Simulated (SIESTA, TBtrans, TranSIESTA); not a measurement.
# Green-function transport: 1,3-propanediamine between two Au chains (relaxed at zero bias, lead layers held), part 4 of 5

The experiment to be met: break-junction conductances of alkanediamines with 2 to 8 carbon atoms on gold decay with β = 0.91 ± 0.03 per methylene group (Single-molecule circuits with well-defined molecular conductance (2006), arXiv cond-mat/0603281). Which level of theory is enough for the transmission of 1,3-propanediamine between two Au chains (relaxed at zero bias, lead layers held)? The current runs along the third cell vector; the first and last atoms are layers of the leads.

SIESTA 5.4.2, TranSIESTA 5.4.2 and TBtrans 5.4.2; PBE, numerical atomic orbitals (DZP), PseudoDojo norm-conserving files converted to PSML; other levels are named step by step (the session's first sound run).

So far, conductance (G₀): step 5 (transmission at zero bias, case PBE, DZP) 0.0211; step 7 (LDA PseudoDojo norm-conserving, case functional LDA) 0.0241; step 9 (case basis DZ) 0.0156. Also open channels of the lead: 1.000 in steps 5, 7 and 9.

## 10. Self-consistent junction, 0 V, case periodic cell

This step: PBE, numerical atomic orbitals (DZP), PseudoDojo norm-conserving files converted to PSML; periodic run of the junction (SIESTA 5.4.2).

Changed here: periodic cell. A periodic run needs no contour and no self-energies in its cycle; at zero bias it agrees with the open one where the leads screen well.

DEV.fdf

```
SystemLabel DEV
NumberOfAtoms 25
NumberOfSpecies 4
%block ChemicalSpeciesLabel
  1 79 Au
  2 1 H
  3 7 N
  4 6 C
%endblock ChemicalSpeciesLabel
LatticeConstant 1.0 Ang
%block LatticeVectors
  9.466413 0.000000 0.000000
  0.000000 9.000000 0.000000
  0.000000 0.000000 32.036877
%endblock LatticeVectors
AtomicCoordinatesFormat Ang
%block AtomicCoordinatesAndAtomicSpecies
  4.733207 4.500000 1.300000 1
  4.733207 4.500000 3.900000 1
  4.733207 4.500000 6.500000 1
  4.749726 4.500000 9.053708 1
  4.755377 4.500006 11.549659 1
  3.298658 3.668173 13.523510 2
  3.298552 5.332031 13.523480 2
  3.916551 4.499772 13.533591 3
  5.434880 3.602752 14.686757 2
  5.434866 5.397208 14.686786 2
  4.770430 4.500083 14.738356 4
  3.252279 3.604435 16.018434 2
  3.252268 5.395562 16.018436 2
  3.928975 4.499973 16.018422 4
  4.770430 4.500028 17.298481 4
  5.434868 5.397202 17.350073 2
  5.434876 3.602772 17.350082 2
  3.916516 4.499921 18.503227 3
  3.298552 5.331948 18.513333 2
  3.298604 3.668115 18.513347 2
  4.755371 4.500004 20.487159 1
  4.749741 4.500000 22.983158 1
  4.733207 4.500000 25.536877 1
  4.733207 4.500000 28.136877 1
  4.733207 4.500000 30.736877 1
%endblock AtomicCoordinatesAndAtomicSpecies
XC.Functional GGA
XC.Authors PBE
PAO.BasisSize DZP
PAO.EnergyShift 0.01 Ry
PAO.SplitNorm 0.15
Mesh.Cutoff 300 Ry
ElectronicTemperature 300 K
Spin non-polarized
MaxSCFIterations 200
SCF.MustConverge true
SCF.DM.Tolerance 0.0001
SCF.H.Tolerance 0.001 eV
SCF.Mixer.Method Pulay
SCF.Mixer.Weight 0.1
SCF.Mixer.History 10
WriteMullikenPop 1
%block kgrid.MonkhorstPack
  1 0 0 0.0
  0 1 0 0.0
  0 0 5 0.0
%endblock kgrid.MonkhorstPack
%block TS.Elecs
  Left
  Right
%endblock TS.Elecs
%block TS.Elec.Left
  HS ELEC.TSHS
  DM-init bulk
  chemical-potential Left
  semi-inf-direction -A3
  electrode-position 1
  bulk true
  Eta 0.0001 eV
  Out-of-core true
  tbt.Out-of-core false
%endblock TS.Elec.Left
%block TS.Elec.Right
  HS ELEC.TSHS
  DM-init bulk
  chemical-potential Right
  semi-inf-direction +A3
  electrode-position end -1
  bulk true
  Eta 0.0001 eV
  Out-of-core true
  tbt.Out-of-core false
%endblock TS.Elec.Right
%block TS.ChemPots
  Left
  Right
%endblock TS.ChemPots
%block TS.ChemPot.Left
  mu V/2
  contour.eq
    begin
      C-Left
      T-Left
    end
%endblock TS.ChemPot.Left
%block TS.Contour.C-Left
  part circle
  from -130.0 eV + V/2 to -10 kT + V/2
  points 40
  method g-legendre
%endblock TS.Contour.C-Left
%block TS.Contour.T-Left
  part tail
  from prev to inf
  points 10
  method g-fermi
%endblock TS.Contour.T-Left
%block TS.ChemPot.Right
  mu -V/2
  contour.eq
    begin
      C-Right
      T-Right
    end
%endblock TS.ChemPot.Right
%block TS.Contour.C-Right
  part circle
  from -130.0 eV - V/2 to -10 kT - V/2
  points 40
  method g-legendre
%endblock TS.Contour.C-Right
%block TS.Contour.T-Right
  part tail
  from prev to inf
  points 10
  method g-fermi
%endblock TS.Contour.T-Right
TS.Elecs.Neglect.Principal true
TS.Contours.Eq.Pole 2.5 eV
%block TS.Contours.nEq
  neq
%endblock TS.Contours.nEq
%block TS.Contour.nEq.neq
  part line
  from -|V|/2 - 5 kT to |V|/2 + 5 kT
  delta 0.02 eV
  method mid-rule
%endblock TS.Contour.nEq.neq
SaveElectrostaticPotential true
DM.UseSaveDM true
SolutionMethod diagon
TS.HS.Save true
```

Launch:

```sh
$ OMP_NUM_THREADS=1 mpirun -n 4 siesta DEV.fdf > periodic.scf0.out
```

The log of the run:

```text
[...]
initatomlists: Number of atoms, orbitals, and projectors:     25   305   340
siesta: k-grid: Number of k-points = 3
Attempting to read DM from file... Failed...
InitMesh: MESH = 100 x 96 x 360 = 3456000
[...]
iscf     Eharris(eV)        E_KS(eV)     FreeEng(eV)     dDmax    Ef(eV) dHmax(eV)
[...]
scf:   15   -41504.883908   -41504.883940   -41504.901099  0.000713 -4.154638  0.003497
   scf:   16   -41504.883992   -41504.883967   -41504.901100  0.000381 -4.154852  0.003180
   scf:   17   -41504.883901   -41504.883934   -41504.901100  0.000193 -4.154790  0.000464
   scf:   18   -41504.883919   -41504.883927   -41504.901101  0.000026 -4.154813  0.000331
[...]
SCF Convergence by DM+H criterion
max |DM_out - DM_in|         :     0.0000261948
max |H_out - H_in|      (eV) :     0.0003311609
SCF cycle converged after 18 iterations
siesta:         Total =  -41504.883927
siesta:         Fermi =      -4.154813
dhscf: Vacuum level (max, mean) =    1.102084    0.195969 eV
Job completed
```

It took 18 s on 4 MPI ranks of Arm Neoverse V2, shared host; peak memory 1.2 GiB.

Counted from each run's Fermi level, the end layer's on-site energies lie 0.057 eV from those of the bulk electrode, a step that scatters a little.

## 11. T(E) at 0 V, case periodic cell

This step: PBE, numerical atomic orbitals (DZP), PseudoDojo norm-conserving files converted to PSML; Hamiltonian of the periodic cell between leads' self-energies (TBtrans 5.4.2).

TBT.fdf

```
TS.Voltage 0 eV
TBT.HS DEV.TSHS
%block TBT.k
  1 0 0 0.0
  0 1 0 0.0
  0 0 1 0.0
%endblock TBT.k
%block TBT.Contour.line
  from -2.0125 eV to 2.0125 eV
  delta 0.025 eV
  method mid-rule
%endblock TBT.Contour.line
TBT.T.Bulk true
TBT.DOS.Gf true
TBT.T.Eig 3
TBT.Elecs.Eta 0.0001 eV
TBT.DOS.A true
TBT.Current.Orb true
%include DEV.fdf
```

Launch:

```sh
$ OMP_NUM_THREADS=1 mpirun -n 4 tbtrans TBT.fdf > periodic.tbt0.out
```

The log of the run:

```text
[set-up: chosen lines alone; mixer, timer, moment and ruler lines and repeats of a warning are left out throughout]
                           *  WELCOME TO TBtrans  *
reinit: Reading from file TBT.fdf
reinit: System Label: DEV
tbt: Number of transport k-points = 1
tbt: Electronic temperature (reference)             =  300.0000 K
tbt: No applied bias
tbt:           >> Electrodes <<
tbt: >> Left
tbt:   Chemical shift                               =    0.000000 eV
tbt:   Electronic temperature                       =  300.000000 K
[...]
tbt:   Electronic temperature                       =  300.000000 K
tbt:   Electrode self-energy imaginary Eta          =  0.1000E-03 eV
ts:              >> TBtrans contour <<
 Left principal cell is perfect!
 Right principal cell is perfect!
Region (19): [A]-device
  [ 4 -- 22 ]
  [ 1 -- 3 ]
  [ 4 -- 5 ]
  [ 23 -- 25 ]
  [ 21 -- 22 ]
Region (4): [TRI] device region
tbt: [memory] sum of electrode and sparse: 1.575 MB
tbt: Estimated file size of DEV.TBT.nc: 14.684 MB
[...]
Currents (ensure entire Fermi function window):
Left -> Right, V [V] / I [A]:  0.00000     V /  0.00000     A
Left -> Right, V [V] / P [W]:  0.00000     V /  0.00000     W
```

The job ended after 1.8 s (4 MPI ranks; peak memory 0.23 GiB).

One spin. Transmission against energy, zero at the Fermi level:

| energy (eV) | transmission |
| --- | --- |
| -2.000 | 0.0454 |
| -1.900 | 0.0170 |
| -1.800 | 0.00595 |
| -1.700 | 0.00441 |
| -1.600 | 0.00564 |
| -1.500 | 0.00773 |
| -1.400 | 0.0104 |
| -1.300 | 0.0138 |
| -1.200 | 0.0192 |
| -1.100 | 0.0325 |
| -1.025 | 0.0784 |
| -1.000 | 0.0395 |
| -0.900 | 0.0228 |
| -0.800 | 0.0186 |
| -0.700 | 0.0167 |
| -0.600 | 0.0158 |
| -0.500 | 0.0153 |
| -0.400 | 0.0150 |
| -0.300 | 0.0147 |
| -0.200 | 0.0141 |
| -0.100 | 0.0167 |
| -0.025 | 0.0198 |
| 0.000 | 0.0159 |
| 0.100 | 0.0127 |
| 0.200 | 0.0108 |
| 0.300 | 0.00925 |
| 0.400 | 0.00795 |
| 0.500 | 0.00686 |
| 0.600 | 0.00595 |
| 0.700 | 0.00517 |
| 0.800 | 0.00451 |
| 0.900 | 0.00393 |
| 1.000 | 0.00342 |
| 1.100 | 0.00297 |
| 1.200 | 0.00257 |
| 1.300 | 0.00220 |
| 1.400 | 0.00187 |
| 1.500 | 0.00157 |
| 1.600 | 0.00129 |
| 1.700 | 0.00103 |
| 1.800 | 7.9e-4 |
| 1.900 | 5.7e-4 |
| 2.000 | 3.8e-4 |

The conductance is 0.0164 G0, 22 % under that of the case PBE, DZP.

## 12. Self-consistent junction, 0 V, case basis TZP

This step: PBE, numerical atomic orbitals (TZP), PseudoDojo norm-conserving files converted to PSML; open system by non-equilibrium Green functions (TranSIESTA 5.4.2).

Changed here: basis TZP. A smaller basis is cheaper as a rule and a larger one more complete; the conductance shows what that is worth. The electrode was run again at this level first.

Changes to DEV.fdf since step 10:

```diff
@@ -45,3 +45,3 @@
 XC.Authors PBE
-PAO.BasisSize DZP
+PAO.BasisSize TZP
 PAO.EnergyShift 0.01 Ry
@@ -53,4 +53,6 @@
 SCF.MustConverge true
-SCF.DM.Tolerance 0.0001
-SCF.H.Tolerance 0.001 eV
+SCF.DM.Tolerance 0.002
+SCF.H.Tolerance 0.03 eV
+TS.SCF.DM.Tolerance 0.0001
+TS.SCF.H.Tolerance 2.205e-04 Ry
 SCF.Mixer.Method Pulay
@@ -147,3 +149,5 @@
 DM.UseSaveDM true
-SolutionMethod diagon
-TS.HS.Save true
+SolutionMethod transiesta
+TS.Voltage 0 eV
+TS.SCF.dQ.Converge false
+TS.Contours.nEq.Eta 0.005 eV
```

Launch:

```sh
$ OMP_NUM_THREADS=1 mpirun -n 4 siesta DEV.fdf > tzp.scf0.out
```

The log of the run:

```text
[...]
initatomlists: Number of atoms, orbitals, and projectors:     25   395   340
siesta: k-grid: Number of k-points = 3
ts: Voltage                                         =    0.0000 Volts
Attempting to read DM, EDM from TSDE file... Failed...
Attempting to read DM from file... Failed...
InitMesh: MESH = 100 x 96 x 360 = 3456000
[...]
iscf     Eharris(eV)        E_KS(eV)     FreeEng(eV)     dDmax    Ef(eV) dHmax(eV)
[...]
ts-scf:   11   -48895.489621   -48895.438865   -48895.438865  0.001582 -5.144315  0.005047
[...]
ts-q:   107.530    56.551     0.407    56.551     0.407 -0.105E+00
ts-scf:   14   -48895.451632   -48895.452742   -48895.452742  0.000033 -5.144315  0.002352
[...]
SCF Convergence by DM+H criterion
max |DM_out - DM_in|         :     0.0000330056
max |H_out - H_in|      (eV) :     0.0023516790
     Q(TS) - Q(dev)          :    -0.1047193797
SCF cycle converged after 14 iterations
Total charge                  [Q]  :    221.89528
Excess charge                [dQ]  : -1.04719E-01
siesta:         Total =  -41506.519115
siesta:         Fermi =      -5.144315
dhscf: Vacuum level (max, mean) =    0.091042   -0.671648 eV
Job completed
```

Run time: 30 s. Hardware: 4 MPI ranks; peak memory 1.3 GiB.

The open region is not held to a fixed charge; it ends 0.10 electron under neutrality, which is much: levels can be shifted.

## 13. Transmission at zero bias, case basis TZP

This step: PBE, numerical atomic orbitals (TZP), PseudoDojo norm-conserving files converted to PSML; open system by non-equilibrium Green functions (TBtrans 5.4.2).

Changes to TBT.fdf since step 11:

```diff
@@ -1,3 +1,2 @@
 TS.Voltage 0 eV
-TBT.HS DEV.TSHS
 %block TBT.k
```

Launch:

```sh
$ OMP_NUM_THREADS=1 mpirun -n 4 tbtrans TBT.fdf > tzp.tbt0.out
```

The log of the run:

```text
[set-up: chosen lines alone; mixer, timer, moment and ruler lines and repeats of a warning are left out throughout]
                           *  WELCOME TO TBtrans  *
reinit: Reading from file TBT.fdf
reinit: System Label: DEV
tbt: Number of transport k-points = 1
tbt: Electronic temperature (reference)             =  300.0000 K
tbt: No applied bias
tbt:           >> Electrodes <<
tbt: >> Left
tbt:   Chemical shift                               =    0.000000 eV
tbt:   Electronic temperature                       =  300.000000 K
[...]
tbt:   Electronic temperature                       =  300.000000 K
tbt:   Electrode self-energy imaginary Eta          =  0.1000E-03 eV
ts:              >> TBtrans contour <<
 Left principal cell is perfect!
 Right principal cell is perfect!
Region (19): [A]-device
  [ 4 -- 22 ]
  [ 1 -- 3 ]
  [ 4 -- 5 ]
  [ 23 -- 25 ]
  [ 21 -- 22 ]
Region (4): [TRI] device region
tbt: [memory] sum of electrode and sparse: 2.653 MB
tbt: Estimated file size of DEV.TBT.nc: 23.826 MB
[...]
Currents (ensure entire Fermi function window):
Left -> Right, V [V] / I [A]:  0.00000     V /  0.00000     A
Left -> Right, V [V] / P [W]:  0.00000     V /  0.00000     W
```

The job ended after 3 s (4 MPI ranks; peak memory 0.24 GiB).

One spin. The transmission by energy, zero at the Fermi level:

| energy (eV) | transmission |
| --- | --- |
| -2.000 | 0.0526 |
| -1.975 | 0.539 |
| -1.900 | 0.0558 |
| -1.800 | 0.0203 |
| -1.700 | 0.00608 |
| -1.600 | 0.00359 |
| -1.500 | 0.00497 |
| -1.400 | 0.00755 |
| -1.300 | 0.0108 |
| -1.200 | 0.0149 |
| -1.100 | 0.0212 |
| -1.000 | 0.0332 |
| -0.900 | 0.0252 |
| -0.800 | 0.0213 |
| -0.700 | 0.0185 |
| -0.600 | 0.0173 |
| -0.500 | 0.0165 |
| -0.400 | 0.0160 |
| -0.300 | 0.0157 |
| -0.200 | 0.0149 |
| -0.100 | 0.0226 |
| 0.000 | 0.0214 |
| 0.100 | 0.0141 |
| 0.200 | 0.0110 |
| 0.300 | 0.00901 |
| 0.400 | 0.00761 |
| 0.500 | 0.00657 |
| 0.600 | 0.00576 |
| 0.700 | 0.00510 |
| 0.800 | 0.00455 |
| 0.900 | 0.00407 |
| 1.000 | 0.00365 |
| 1.100 | 0.00327 |
| 1.200 | 0.00292 |
| 1.300 | 0.00260 |
| 1.400 | 0.00230 |
| 1.500 | 0.00201 |
| 1.600 | 0.00174 |
| 1.700 | 0.00148 |
| 1.800 | 0.00123 |
| 1.900 | 9.9e-4 |
| 2.000 | 7.6e-4 |

The conductance is 0.0219 G0, 3.8 % over that of the case PBE, DZP.

## 14. The ladder of levels

This step: transmission of one junction over levels of basis, functional and code, with cost (SIESTA post-processed).

The levels are set side by side. They share one geometry, unless a row names other leads, so they differ by the settings that each row names.

Times from shared hosts. Ladder, by row:

| level | program | T at E_F, sum over listed spins | conductance (G0) | r.m.s. of T(E) from the first row | core-minutes, all zero-bias steps |
| --- | --- | --- | --- | --- | --- |
| PBE, DZP | TBtrans | 0.02031 | 0.02107 | 0 | 2.05 |
| functional LDA | TBtrans | 0.02468 | 0.02412 | 0.04534 | 1.51 |
| basis DZ | TBtrans | 0.01703 | 0.01563 | 0.03265 | 1.7 |
| periodic cell | TBtrans | 0.01592 | 0.01642 | 0.02795 | 1.61 |
| basis TZP | TBtrans | 0.02136 | 0.02188 | 0.0174 | 2.58 |

1e-10 stands for smaller values and for energies where a level's lead has no channel. The transmission by energy, zero at the Fermi level:

| energy (eV) | PBE, DZP | functional LDA | basis DZ | periodic cell | basis TZP |
| --- | --- | --- | --- | --- | --- |
| -2.000 | 0.158 | 0.0420 | 0.00316 | 0.0454 | 0.0526 |
| -1.975 | 0.350 | 0.0406 | 0.00288 | 0.0362 | 0.539 |
| -1.925 | 0.0689 | 0.522 | 0.00314 | 0.0223 | 0.0783 |
| -1.800 | 0.0191 | 0.0265 | 0.00517 | 0.00595 | 0.0203 |
| -1.600 | 0.00381 | 0.00373 | 0.00892 | 0.00564 | 0.00359 |
| -1.400 | 0.00783 | 0.00830 | 0.0138 | 0.0104 | 0.00755 |
| -1.200 | 0.0155 | 0.0167 | 0.0343 | 0.0192 | 0.0149 |
| -1.175 | 0.0168 | 0.0182 | 0.0471 | 0.0213 | 0.0161 |
| -1.025 | 0.0397 | 0.0354 | 0.0168 | 0.0784 | 0.0325 |
| -1.000 | 0.0337 | 0.0319 | 0.0159 | 0.0395 | 0.0332 |
| -0.800 | 0.0214 | 0.0219 | 0.0124 | 0.0186 | 0.0213 |
| -0.600 | 0.0175 | 0.0182 | 0.0112 | 0.0158 | 0.0173 |
| -0.400 | 0.0163 | 0.0170 | 0.0109 | 0.0150 | 0.0160 |
| -0.200 | 0.0157 | 0.0165 | 0.0103 | 0.0141 | 0.0149 |
| 0.000 | 0.0203 | 0.0247 | 0.0170 | 0.0159 | 0.0214 |
| 0.200 | 0.0110 | 0.0120 | 0.0122 | 0.0108 | 0.0110 |
| 0.400 | 0.00768 | 0.00815 | 0.0106 | 0.00795 | 0.00761 |
| 0.600 | 0.00580 | 0.00604 | 0.00922 | 0.00595 | 0.00576 |
| 0.800 | 0.00455 | 0.00468 | 0.00799 | 0.00451 | 0.00455 |
| 1.000 | 0.00363 | 0.00369 | 0.00684 | 0.00342 | 0.00365 |
| 1.200 | 0.00289 | 0.00290 | 0.00579 | 0.00257 | 0.00292 |
| 1.400 | 0.00225 | 0.00223 | 0.00482 | 0.00187 | 0.00230 |
| 1.600 | 0.00169 | 0.00164 | 0.00395 | 0.00129 | 0.00174 |
| 1.800 | 0.00118 | 0.00112 | 0.00317 | 7.9e-4 | 0.00123 |
| 2.000 | 7.2e-4 | 6.6e-4 | 0.00247 | 3.8e-4 | 7.6e-4 |

(Part 4 of 5 ends here.)

[Logs are printed without paths, hosts, clocks, repeated set-up lines and the standing remarks that a program may print on its own settings, such as how far it seeks lower states.]

[Hosts, paths, dates, database ids (printed as entryN), source tags and the programs' standing remarks are cut or masked in the printed files.]

[The hand estimate by Mott's formula is printed only where it lies within 25 % of the full integral.]
